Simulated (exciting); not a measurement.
The La L₃ edge of atom 1 in LaF3, space group Fm-3m, with 8 F at 2.54 Å and 6 F at 2.93 Å (cube and octahedron, as in bcc, site symmetry m-3m), was computed at 2 levels: exchange and screened direct term (singlet BSE) and independent particles. Common settings: exciting, all-electron LAPW+lo, LDA, 3×3×3 shifted k points, 32 conduction bands, |G+q| up to 3 bohr⁻¹ (2 in the exchange term), full RPA screening with nempty = 54, Lorentzian half width 1.71 eV.

Energy from the Kohn–Sham onset, core level to the lowest empty state found on the meshes used; all runs on one relative scale:

| E (eV) | run 1 | run 2 |
| --- | --- | --- |
| -12.0 | 0.02 | 0.03 |
| -11.5 | 0.02 | 0.03 |
| -11.0 | 0.02 | 0.04 |
| -10.5 | 0.02 | 0.04 |
| -10.0 | 0.02 | 0.04 |
| -9.5 | 0.02 | 0.05 |
| -9.0 | 0.02 | 0.05 |
| -8.5 | 0.03 | 0.06 |
| -8.0 | 0.03 | 0.07 |
| -7.5 | 0.03 | 0.08 |
| -7.0 | 0.03 | 0.09 |
| -6.5 | 0.04 | 0.10 |
| -6.0 | 0.04 | 0.12 |
| -5.5 | 0.04 | 0.14 |
| -5.0 | 0.05 | 0.17 |
| -4.5 | 0.06 | 0.21 |
| -4.0 | 0.06 | 0.26 |
| -3.5 | 0.07 | 0.33 |
| -3.0 | 0.08 | 0.43 |
| -2.5 | 0.10 | 0.56 |
| -2.0 | 0.11 | 0.74 |
| -1.5 | 0.14 | 0.93 |
| -1.0 | 0.16 | 1.08 |
| -0.5 | 0.20 | 1.14 |
| 0.0 | 0.26 | 1.07 |
| 0.5 | 0.33 | 0.92 |
| 1.0 | 0.42 | 0.74 |
| 1.5 | 0.55 | 0.60 |
| 2.0 | 0.69 | 0.48 |
| 2.5 | 0.83 | 0.40 |
| 3.0 | 0.92 | 0.33 |
| 3.5 | 0.94 | 0.27 |
| 4.0 | 0.90 | 0.23 |
| 4.5 | 0.81 | 0.19 |
| 5.0 | 0.67 | 0.17 |
| 5.5 | 0.53 | 0.15 |
| 6.0 | 0.42 | 0.14 |
| 6.5 | 0.34 | 0.13 |
| 7.0 | 0.28 | 0.12 |
| 7.5 | 0.24 | 0.12 |
| 8.0 | 0.21 | 0.11 |
| 8.5 | 0.19 | 0.11 |
| 9.0 | 0.17 | 0.11 |
| 9.5 | 0.16 | 0.11 |
| 10.0 | 0.15 | 0.12 |
| 10.5 | 0.14 | 0.13 |
| 11.0 | 0.14 | 0.14 |
| 11.5 | 0.14 | 0.16 |
| 12.0 | 0.15 | 0.17 |
| 12.5 | 0.16 | 0.19 |
| 13.0 | 0.17 | 0.20 |
| 13.5 | 0.18 | 0.21 |
| 14.0 | 0.19 | 0.23 |
| 14.5 | 0.20 | 0.24 |
| 15.0 | 0.21 | 0.25 |
| 15.5 | 0.22 | 0.26 |
| 16.0 | 0.24 | 0.26 |
| 16.5 | 0.26 | 0.25 |
| 17.0 | 0.28 | 0.23 |
| 17.5 | 0.29 | 0.21 |
| 18.0 | 0.30 | 0.19 |
| 18.5 | 0.29 | 0.18 |
| 19.0 | 0.28 | 0.17 |
| 19.5 | 0.26 | 0.16 |
| 20.0 | 0.24 | 0.15 |
| 20.5 | 0.22 | 0.15 |
| 21.0 | 0.21 | 0.16 |
| 21.5 | 0.21 | 0.16 |
| 22.0 | 0.21 | 0.16 |
| 22.5 | 0.21 | 0.16 |
| 23.0 | 0.21 | 0.16 |
| 23.5 | 0.21 | 0.16 |
| 24.0 | 0.22 | 0.16 |
| 24.5 | 0.23 | 0.15 |
| 25.0 | 0.23 | 0.15 |

**Question.** Which run is which, and why?

Run 1: independent particles; highest local maximum in the window at 3.4 eV. Run 2: exchange and screened direct term (singlet BSE); highest local maximum in the window at -0.5 eV. The attractive direct term pulls weight down: the curves pass 0.17 at -0.9 and -4.9 eV in the order of the runs. Fine structure above the first lines is partly noise of the 27-point mesh.

Wall times in the study that this comes from, which may hold more runs than are used here (exciting, LDA, LAPW, LaF3, 4 atoms), on shared hosts:

| run | k-mesh | empty bands | hardware | runs | wall time |
| --- | --- | --- | --- | --- | --- |
| SCF | 4×4×4 | – | 2 MPI ranks of Arm Neoverse V1 | 2 | 27 to 28 s each |
| core-level BSE | 3×3×3 | 32 | 2 MPI ranks of Arm Neoverse V1 | 1 | 14 min |
| independent-particle core spectrum, from stored matrix elements | 3×3×3 | 32 | 2 threads of Arm Neoverse V1 | 1 | 3 s |

Each time is that of one step. Some steps read the files of earlier runs, which need not all be listed here.

[Hosts, paths, dates, database ids (printed as entryN), source tags and the programs' standing remarks are cut or masked in the printed files.]
